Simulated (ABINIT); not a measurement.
# CdTe (F-43m): a self-consistent loop beyond G0W0, cycle by cycle, part 2 of 3

Aim: iterate the self-energy on CdTe (F-43m) and follow the gap from cycle to cycle.

ABINIT 10.8.3; PBE and many-body steps on it, plane waves. Known limits of the many-body steps: not at the basis limit; mesh may overstate the screening; no spin-orbit coupling; coarse k mesh.

So far. Step 5 (evGW0, cycle 1): Against G0W0 in ABINIT (4×4×4 mesh, 200 bands, screening to 163.3 eV, Godby-Needs plasmon pole), the gap moves by +0.191 eV. This first cycle still uses the starting levels; it takes the full correction, at all points of the mesh, and its linearised value is 1.542 eV. Step 6 (evGW0, cycle 2): Against the cycle before, the gap moves by −0.103 eV.

## 7. evGW0, cycle 3

Level of this step: evGW0 on PBE, plane waves, norm-conserving pseudopotentials (ABINIT).

run.abi

```
acell 3*1.0 Angstrom
rprim 
  0.000000000000 3.240000000000 3.240000000000
  3.240000000000 0.000000000000 3.240000000000
  3.240000000000 3.240000000000 0.000000000000
ntypat 2
znucl 48 52
natom 2
typat 1 2
xred 
  0.000000000000 0.000000000000 0.000000000000
  0.250000000000 0.250000000000 0.250000000000
pp_dirpath "pseudos"
pseudos "Cd.upf, Te.upf"
ecut 47
ngkpt 4 4 4
nshiftk 1
shiftk 0 0 0
kptopt 1
chksymbreak 0
istwfk *1
occopt 1
irdwfk 1
optdriver 4
nband 200
gwcalctyp 10
ecutsigx 47
symsigma 1
nkptgw 8
kptgw 
  0.0000000000 0.0000000000 0.0000000000
  0.2500000000 0.0000000000 0.0000000000
  0.5000000000 0.0000000000 0.0000000000
  0.2500000000 0.2500000000 0.0000000000
  0.5000000000 0.2500000000 0.0000000000
  -0.2500000000 0.2500000000 0.0000000000
  0.5000000000 0.5000000000 0.0000000000
  -0.2500000000 0.5000000000 0.2500000000
bdgw 
  15 27
  15 27
  15 27
  15 27
  15 27
  15 27
  15 27
  15 27
ecuteps 6
irdscr 1
ppmodel 1
irdqps 1
indata_prefix "in"
outdata_prefix "out"
tmpdata_prefix "tmp"
```

Run with:

```
OMP_NUM_THREADS=1 mpirun -n 4 abinit run.abi > log
```

The program printed:

```text
.Version 10.8.3 of ABINIT. v10.8.2 released Aug 2026.

 Symmetries : space group F-4 3 m (#216); Bravais cF (face-center cubic)
[... echo of the input left out ...]
== DATASET  1 ==================================================================
-   mpi_nproc: 4, omp_nthreads: 1 (-1 if OMP is not activated)

--- !DatasetInfo
iteration_state: {dtset: 1, }
dimensions: {natom: 2, nkpt: 8, mband: 200, nsppol: 1, nspinor: 1, nspden: 1, mpw: 7120, }
cutoff_energies: {ecut:  47.0, pawecutdg:  -1.0, }
[...]
.  kptgw no:  3; Maximum DeltaE = (  -0.617   0.002) for band index:  6
[...]
.  kptgw no:  7; Maximum DeltaE = (  -0.004  -0.000) for band index:  6
.  kptgw no:  8; Maximum DeltaE = (   0.006  -0.000) for band index: 13

== END DATASET(S) ==============================================================
================================================================================

 -outvars: echo values of variables after computation  --------
           etotal      0.0000000000E+00
            nband         200
             nkpt           8
          spgroup         216
 [... the other variables as echoed above ...]

 Calculation completed.
```

Wall time 10 min (4 MPI ranks of Arm Neoverse V1, shared host); peak memory 2.8 GiB; 40 min of CPU time.

Numbers from this step:

* quasiparticle gap on the mesh: 1.641 eV
* gap of the density functional on the mesh: 0.7704 eV
* k of the valence top: 0, 0, 0
* k of the conduction bottom: 0, 0, 0
* least direct quasiparticle gap on the computed points: 1.641 eV

Against the cycle before, the gap moves by +0.011 eV.

## 8. evGW0, cycle 4

run.abi is that of step 7.

The program printed:

```text
.Version 10.8.3 of ABINIT. v10.8.2 released Aug 2026.

 Symmetries : space group F-4 3 m (#216); Bravais cF (face-center cubic)
[... echo of the input left out ...]
== DATASET  1 ==================================================================
-   mpi_nproc: 4, omp_nthreads: 1 (-1 if OMP is not activated)

--- !DatasetInfo
iteration_state: {dtset: 1, }
dimensions: {natom: 2, nkpt: 8, mband: 200, nsppol: 1, nspinor: 1, nspden: 1, mpw: 7120, }
cutoff_energies: {ecut:  47.0, pawecutdg:  -1.0, }
[...]
.  kptgw no:  3; Maximum DeltaE = (  -0.389  -0.000) for band index:  6
[...]
.  kptgw no:  7; Maximum DeltaE = (   0.001   0.001) for band index:  1
.  kptgw no:  8; Maximum DeltaE = (  -0.001  -0.000) for band index: 13

== END DATASET(S) ==============================================================
================================================================================

 -outvars: echo values of variables after computation  --------
           etotal      0.0000000000E+00
            nband         200
             nkpt           8
          spgroup         216
 [... the other variables as echoed above ...]

 Calculation completed.
```

The job ended after 10 min (4 MPI ranks; peak memory 2.8 GiB).

Numbers from this step:

```yaml
quasiparticle_gap_on_the_mesh: 1.639 eV
gap_of_the_density_functional_on_the_mesh: 0.7704 eV
k_of_the_valence_top: 0, 0, 0
k_of_the_conduction_bottom: 0, 0, 0
least_direct_quasiparticle_gap_on_the_computed_points: 1.639 eV
```

Against the cycle before, the gap moves by −0.002 eV.

## 9. Screening, 4×4×4 mesh, 200 bands, screening to 163.3 eV

This step: RPA screening on PBE, plane waves, norm-conserving pseudopotentials.

run.abi

```
acell 3*1.0 Angstrom
rprim 
  0.000000000000 3.240000000000 3.240000000000
  3.240000000000 0.000000000000 3.240000000000
  3.240000000000 3.240000000000 0.000000000000
ntypat 2
znucl 48 52
natom 2
typat 1 2
xred 
  0.000000000000 0.000000000000 0.000000000000
  0.250000000000 0.250000000000 0.250000000000
pp_dirpath "pseudos"
pseudos "Cd.upf, Te.upf"
ecut 47
ngkpt 4 4 4
nshiftk 1
shiftk 0 0 0
kptopt 1
chksymbreak 0
istwfk *1
occopt 1
irdwfk 1
optdriver 3
nband 200
ecuteps 6
inclvkb 2
awtr 1
symchi 1
gwcalctyp 10
mbpt_sciss 0.952 eV
nqptdm 1
qptdm 
  0 0 0
indata_prefix "in"
outdata_prefix "out"
tmpdata_prefix "tmp"
```

The program printed:

```text
.Version 10.8.3 of ABINIT. v10.8.2 released Aug 2026.

 Symmetries : space group F-4 3 m (#216); Bravais cF (face-center cubic)
[... echo of the input left out ...]
== DATASET  1 ==================================================================
-   mpi_nproc: 4, omp_nthreads: 1 (-1 if OMP is not activated)

--- !DatasetInfo
iteration_state: {dtset: 1, }
dimensions: {natom: 2, nkpt: 8, mband: 200, nsppol: 1, nspinor: 1, nspden: 1, mpw: 7120, }
cutoff_energies: {ecut:  47.0, pawecutdg:  -1.0, }
electrons: {nelect:   4.40000000E+01, charge:   0.00000000E+00, occopt:   1.00000000E+00, tsmear:   1.00000000E-02, }

 SCREENING: Calculation of the susceptibility and dielectric matrices

 Based on a program developped by R.W. Godby, V. Olevano, G. Onida, and L. Reining.
 Incorporated in ABINIT by V. Olevano, G.-M. Rignanese, and M. Torrent.
.Using double precision arithmetic ; gwpc =  8

[... cell and pseudopotentials left out ...]
--------------------------------------------------------------------------------

 ==== K-mesh for the wavefunctions ====
 Number of points in the irreducible wedge :     8
[... list of points left out ...]
 Together with 24 symmetry operations and time-reversal symmetry
 yields    64 points in the full Brillouin Zone.

 ==== Q-mesh for the screening function ====
 Number of points in the irreducible wedge :     8
[... list of points left out ...]
 Together with 24 symmetry operations and time-reversal symmetry
 yields    64 points in the full Brillouin Zone.

 setmesh: FFT mesh size selected  =    40x   40x   40
          total number of points  =        64000

 vcoul_init : cutoff-mode = AUXILIARY_FUNCTION
 q-points for optical limit:   1
     1)      0.000010    0.000020    0.000030

 Dielectric matrix will be calculated only for some
 selected q points provided by the user through the input variables
 nqptdm and qptdm

- screening: taking advantage of time-reversal symmetry
- Maximum band index for partially occupied states nbvw = 22
- Remaining bands to be divided among processors   nbcw = 178
- Number of bands treated by each node ~44

 rdqps: reading QP wavefunctions of the previous step
        looking for file in_QPS
 file not found, 1st iteration initialized with KS eigenelements

 screening : performing a first self-consistency
 update of the energies in W by a scissor operator
 applying a scissor operator of [eV] :   0.952

 Number of electrons calculated from density =   44.0000; Expected =   44.0000
 average of density, n =  0.095850
 r_s =    1.3555
 omega_plasma =   29.8642 [eV]

 calculating chi0 at frequencies [eV] :
  1    0.000000E+00    0.000000E+00
  2    0.000000E+00    2.986422E+01

--------------------------------------------------------------------------------
  q-point number  1        q = ( 0.000000, 0.000000, 0.000000) [r.l.u.]
--------------------------------------------------------------------------------
[... chi0 elements left out ...]
 For q-point:  0.000010 0.000020 0.000030
  dielectric constant =  15.2127
  dielectric constant without local fields =  16.0386

  Average fulfillment of the sum rule on Im[epsilon] for q-point    1 :     71.76  [%]
[... wings left out ...]
== END DATASET(S) ==============================================================
================================================================================

 -outvars: echo values of variables after computation  --------
           etotal      0.0000000000E+00
            nband         200
             nkpt           8
          spgroup         216
 [... the other variables as echoed above ...]

 Calculation completed.
```

It took 37 s on 4 MPI ranks; peak memory 2.8 GiB.

This step gave:

```yaml
eps_infinity_with_local_fields_on_this_mesh_along_the_program_s_q_direction: 15.21
the_same_without_local_fields: 16.04
plasma_frequency: 29.86 eV
plane_waves_in_the_screening_matrix: 331
```

This screening uses the functional's bands under a rigid shift, the mean opening of the cycle before.

## 10. Screening, 4×4×4 mesh, 200 bands, screening to 163.3 eV

This step: RPA screening on PBE from quasiparticle energies, plane waves, norm-conserving pseudopotentials.

run.abi, as its differences from that of step 9:

```diff
@@ -29,7 +29,13 @@
 symchi 1
+irdqps 1
 gwcalctyp 10
-mbpt_sciss 0.952 eV
-nqptdm 1
+nqptdm 7
 qptdm 
-  0 0 0
+  0.2500000000 0.0000000000 0.0000000000
+  0.5000000000 0.0000000000 0.0000000000
+  0.2500000000 0.2500000000 0.0000000000
+  0.5000000000 0.2500000000 0.0000000000
+  -0.2500000000 0.2500000000 0.0000000000
+  0.5000000000 0.5000000000 0.0000000000
+  -0.2500000000 0.5000000000 0.2500000000
 indata_prefix "in"
```

mrgscr.stdin

```
2
merged
q0_SCR
out_SCR
1
```

Run with:

```
OMP_NUM_THREADS=1 mpirun -n 4 abinit run.abi > log; mrgscr < mrgscr.stdin
```

The program printed:

```text
.Version 10.8.3 of ABINIT. v10.8.2 released Aug 2026.

 Symmetries : space group F-4 3 m (#216); Bravais cF (face-center cubic)
[... echo of the input left out ...]
== DATASET  1 ==================================================================
-   mpi_nproc: 4, omp_nthreads: 1 (-1 if OMP is not activated)

--- !DatasetInfo
iteration_state: {dtset: 1, }
dimensions: {natom: 2, nkpt: 8, mband: 200, nsppol: 1, nspinor: 1, nspden: 1, mpw: 7120, }
cutoff_energies: {ecut:  47.0, pawecutdg:  -1.0, }
[...]
q-point number  1        q = ( 0.250000, 0.000000, 0.000000) [r.l.u.]
--------------------------------------------------------------------------------
[... chi0 elements left out ...]
  Average fulfillment of the sum rule on Im[epsilon] for q-point    2 :     81.98  [%]

--------------------------------------------------------------------------------
  q-point number  2        q = ( 0.500000, 0.000000, 0.000000) [r.l.u.]
--------------------------------------------------------------------------------
[... chi0 elements left out ...]
  Average fulfillment of the sum rule on Im[epsilon] for q-point    3 :     77.28  [%]

 [... 5 further q-points ...]
```

Elapsed: 3.8 min, on 4 MPI ranks; peak memory 2.7 GiB; 15 min of CPU time.

Numbers from this step:

- plasma frequency: 29.86 eV
- plane waves in the screening matrix: 331

This screening reads the quasiparticle levels of the cycle before.

## 11. evGW, cycle 1

This step: evGW on PBE, plane waves, norm-conserving pseudopotentials.

run.abi, as its differences from that of step 10:

```diff
@@ -23,12 +23,10 @@
 irdwfk 1
-optdriver 3
+optdriver 4
 nband 200
-ecuteps 6
-inclvkb 2
-awtr 1
-symchi 1
-irdqps 1
 gwcalctyp 10
-nqptdm 7
-qptdm 
+ecutsigx 47
+symsigma 1
+nkptgw 8
+kptgw 
+  0.0000000000 0.0000000000 0.0000000000
   0.2500000000 0.0000000000 0.0000000000
@@ -40,2 +38,15 @@
   -0.2500000000 0.5000000000 0.2500000000
+bdgw 
+  15 27
+  15 27
+  15 27
+  15 27
+  15 27
+  15 27
+  15 27
+  15 27
+ecuteps 6
+irdscr 1
+ppmodel 1
+irdqps 1
 indata_prefix "in"
```

Run with:

```
OMP_NUM_THREADS=1 mpirun -n 4 abinit run.abi > log
```

The program printed:

```text
.Version 10.8.3 of ABINIT. v10.8.2 released Aug 2026.

 Symmetries : space group F-4 3 m (#216); Bravais cF (face-center cubic)
[... echo of the input left out ...]
== DATASET  1 ==================================================================
-   mpi_nproc: 4, omp_nthreads: 1 (-1 if OMP is not activated)

--- !DatasetInfo
iteration_state: {dtset: 1, }
dimensions: {natom: 2, nkpt: 8, mband: 200, nsppol: 1, nspinor: 1, nspden: 1, mpw: 7120, }
cutoff_energies: {ecut:  47.0, pawecutdg:  -1.0, }
[...]
.  kptgw no:  3; Maximum DeltaE = (  -0.151  -0.002) for band index:  3
[...]
.  kptgw no:  7; Maximum DeltaE = (   0.143  -0.001) for band index:  1
.  kptgw no:  8; Maximum DeltaE = (  -0.177  -0.008) for band index:  2

== END DATASET(S) ==============================================================
================================================================================

 -outvars: echo values of variables after computation  --------
           etotal      0.0000000000E+00
            nband         200
             nkpt           8
          spgroup         216
 [... the other variables as echoed above ...]

 Calculation completed.
```

Run time: 10 min. Hardware: 4 MPI ranks; peak memory 2.8 GiB; 40 min of CPU time.

Numbers from this step:

```
quasiparticle gap on the mesh                         : 1.79 eV
gap of the density functional on the mesh             : 0.7704 eV
k of the valence top                                  : 0, 0, 0
k of the conduction bottom                            : 0, 0, 0
least direct quasiparticle gap on the computed points : 1.79 eV
```

Against G0W0 in ABINIT (4×4×4 mesh, 200 bands, screening to 163.3 eV, Godby-Needs plasmon pole), the gap moves by +0.248 eV.

## 12. Screening, 4×4×4 mesh, 200 bands, screening to 163.3 eV

This step: RPA screening on PBE, plane waves, norm-conserving pseudopotentials.

run.abi

```
acell 3*1.0 Angstrom
rprim 
  0.000000000000 3.240000000000 3.240000000000
  3.240000000000 0.000000000000 3.240000000000
  3.240000000000 3.240000000000 0.000000000000
ntypat 2
znucl 48 52
natom 2
typat 1 2
xred 
  0.000000000000 0.000000000000 0.000000000000
  0.250000000000 0.250000000000 0.250000000000
pp_dirpath "pseudos"
pseudos "Cd.upf, Te.upf"
ecut 47
ngkpt 4 4 4
nshiftk 1
shiftk 0 0 0
kptopt 1
chksymbreak 0
istwfk *1
occopt 1
irdwfk 1
optdriver 3
nband 200
ecuteps 6
inclvkb 2
awtr 1
symchi 1
gwcalctyp 10
mbpt_sciss 1.133 eV
nqptdm 1
qptdm 
  0 0 0
indata_prefix "in"
outdata_prefix "out"
tmpdata_prefix "tmp"
```

The program printed:

```text
.Version 10.8.3 of ABINIT. v10.8.2 released Aug 2026.

 Symmetries : space group F-4 3 m (#216); Bravais cF (face-center cubic)
[... echo of the input left out ...]
== DATASET  1 ==================================================================
-   mpi_nproc: 4, omp_nthreads: 1 (-1 if OMP is not activated)

--- !DatasetInfo
iteration_state: {dtset: 1, }
dimensions: {natom: 2, nkpt: 8, mband: 200, nsppol: 1, nspinor: 1, nspden: 1, mpw: 7120, }
cutoff_energies: {ecut:  47.0, pawecutdg:  -1.0, }
[...]
[... chi0 elements left out ...]
 For q-point:  0.000010 0.000020 0.000030
  dielectric constant =  14.2753
  dielectric constant without local fields =  15.0606

  Average fulfillment of the sum rule on Im[epsilon] for q-point    1 :     72.02  [%]
[... wings left out ...]
== END DATASET(S) ==============================================================
================================================================================

 -outvars: echo values of variables after computation  --------
           etotal      0.0000000000E+00
            nband         200
             nkpt           8
          spgroup         216
 [... the other variables as echoed above ...]

 Calculation completed.
```

It took 37 s on 4 MPI ranks; peak memory 2.8 GiB.

This step gave:

```
ε∞ with local fields, on this mesh, along the program's q direction : 14.28
the same without local fields                                       : 15.06
plasma frequency                                                    : 29.86 eV
plane waves in the screening matrix                                 : 331
```

This screening uses the functional's bands under a rigid shift, the mean opening of the cycle before.

## 13. Screening, 4×4×4 mesh, 200 bands, screening to 163.3 eV

This step: RPA screening on PBE from quasiparticle energies, plane waves, norm-conserving pseudopotentials.

run.abi, as its differences from that of step 12:

```diff
@@ -29,7 +29,13 @@
 symchi 1
+irdqps 1
 gwcalctyp 10
-mbpt_sciss 1.133 eV
-nqptdm 1
+nqptdm 7
 qptdm 
-  0 0 0
+  0.2500000000 0.0000000000 0.0000000000
+  0.5000000000 0.0000000000 0.0000000000
+  0.2500000000 0.2500000000 0.0000000000
+  0.5000000000 0.2500000000 0.0000000000
+  -0.2500000000 0.2500000000 0.0000000000
+  0.5000000000 0.5000000000 0.0000000000
+  -0.2500000000 0.5000000000 0.2500000000
 indata_prefix "in"
```

mrgscr.stdin is that of step 10.

Run with:

```
OMP_NUM_THREADS=1 mpirun -n 4 abinit run.abi > log; mrgscr < mrgscr.stdin
```

The program printed:

```text
.Version 10.8.3 of ABINIT. v10.8.2 released Aug 2026.

 Symmetries : space group F-4 3 m (#216); Bravais cF (face-center cubic)
[... echo of the input left out ...]
== DATASET  1 ==================================================================
-   mpi_nproc: 4, omp_nthreads: 1 (-1 if OMP is not activated)

--- !DatasetInfo
iteration_state: {dtset: 1, }
dimensions: {natom: 2, nkpt: 8, mband: 200, nsppol: 1, nspinor: 1, nspden: 1, mpw: 7120, }
cutoff_energies: {ecut:  47.0, pawecutdg:  -1.0, }
[...]
q-point number  1        q = ( 0.250000, 0.000000, 0.000000) [r.l.u.]
--------------------------------------------------------------------------------
[... chi0 elements left out ...]
  Average fulfillment of the sum rule on Im[epsilon] for q-point    2 :     82.47  [%]

--------------------------------------------------------------------------------
  q-point number  2        q = ( 0.500000, 0.000000, 0.000000) [r.l.u.]
--------------------------------------------------------------------------------
[... chi0 elements left out ...]
  Average fulfillment of the sum rule on Im[epsilon] for q-point    3 :     77.57  [%]

 [... 5 further q-points ...]
```

It took 3.7 min on 4 MPI ranks; peak memory 2.7 GiB.

Numbers from this step:

- plasma frequency: 29.86 eV
- plane waves in the screening matrix: 331

This screening reads the quasiparticle levels of the cycle before.

## 14. evGW, cycle 2

This step: evGW on PBE, plane waves, norm-conserving pseudopotentials.

run.abi, as its differences from that of step 13:

```diff
@@ -23,12 +23,10 @@
 irdwfk 1
-optdriver 3
+optdriver 4
 nband 200
-ecuteps 6
-inclvkb 2
-awtr 1
-symchi 1
-irdqps 1
 gwcalctyp 10
-nqptdm 7
-qptdm 
+ecutsigx 47
+symsigma 1
+nkptgw 8
+kptgw 
+  0.0000000000 0.0000000000 0.0000000000
   0.2500000000 0.0000000000 0.0000000000
@@ -40,2 +38,15 @@
   -0.2500000000 0.5000000000 0.2500000000
+bdgw 
+  15 27
+  15 27
+  15 27
+  15 27
+  15 27
+  15 27
+  15 27
+  15 27
+ecuteps 6
+irdscr 1
+ppmodel 1
+irdqps 1
 indata_prefix "in"
```

Run with:

```
OMP_NUM_THREADS=1 mpirun -n 4 abinit run.abi > log
```

The program printed:

```text
.Version 10.8.3 of ABINIT. v10.8.2 released Aug 2026.

 Symmetries : space group F-4 3 m (#216); Bravais cF (face-center cubic)
[... echo of the input left out ...]
== DATASET  1 ==================================================================
-   mpi_nproc: 4, omp_nthreads: 1 (-1 if OMP is not activated)

--- !DatasetInfo
iteration_state: {dtset: 1, }
dimensions: {natom: 2, nkpt: 8, mband: 200, nsppol: 1, nspinor: 1, nspden: 1, mpw: 7120, }
cutoff_energies: {ecut:  47.0, pawecutdg:  -1.0, }
[...]
.  kptgw no:  3; Maximum DeltaE = (  -0.028   0.000) for band index:  3
[...]
.  kptgw no:  7; Maximum DeltaE = (   0.009   0.001) for band index: 12
.  kptgw no:  8; Maximum DeltaE = (  -0.019   0.000) for band index:  5

== END DATASET(S) ==============================================================
================================================================================

 -outvars: echo values of variables after computation  --------
           etotal      0.0000000000E+00
            nband         200
             nkpt           8
          spgroup         216
 [... the other variables as echoed above ...]

 Calculation completed.
```

It took 10 min on 4 MPI ranks; peak memory 2.8 GiB; 40 min of CPU time.

Numbers from this step:

```yaml
quasiparticle_gap_on_the_mesh: 1.804 eV
gap_of_the_density_functional_on_the_mesh: 0.7704 eV
k_of_the_valence_top: 0, 0, 0
k_of_the_conduction_bottom: 0, 0, 0
least_direct_quasiparticle_gap_on_the_computed_points: 1.804 eV
```

Against the cycle before, the gap moves by +0.014 eV.

[end of part 2 of 3]

[Paths, hosts, dates, memory and timing lines, banners, echoed tables and standing remarks are left out of the program output.]

[Logs are printed without paths, hosts, clocks, repeated set-up lines and the standing remarks that a program may print on its own settings, such as how far it seeks lower states.]

[Runs of the session that timed out or met a known fault of the program may be left out.]

[Hosts, paths, dates, database ids (printed as entryN), source tags and the programs' standing remarks are cut or masked in the printed files.]

[G0W0 gaps are taken among the corrected bands and points alone; a level outside them can change the order at an edge.]

[Where the unnamed code stands beside ABINIT at settings called matched, ABINIT's density can come from a denser mesh and the files from another edition; pairs whose starting gaps differed by over 0.03 eV were left out, so agreement reads better than it is.]
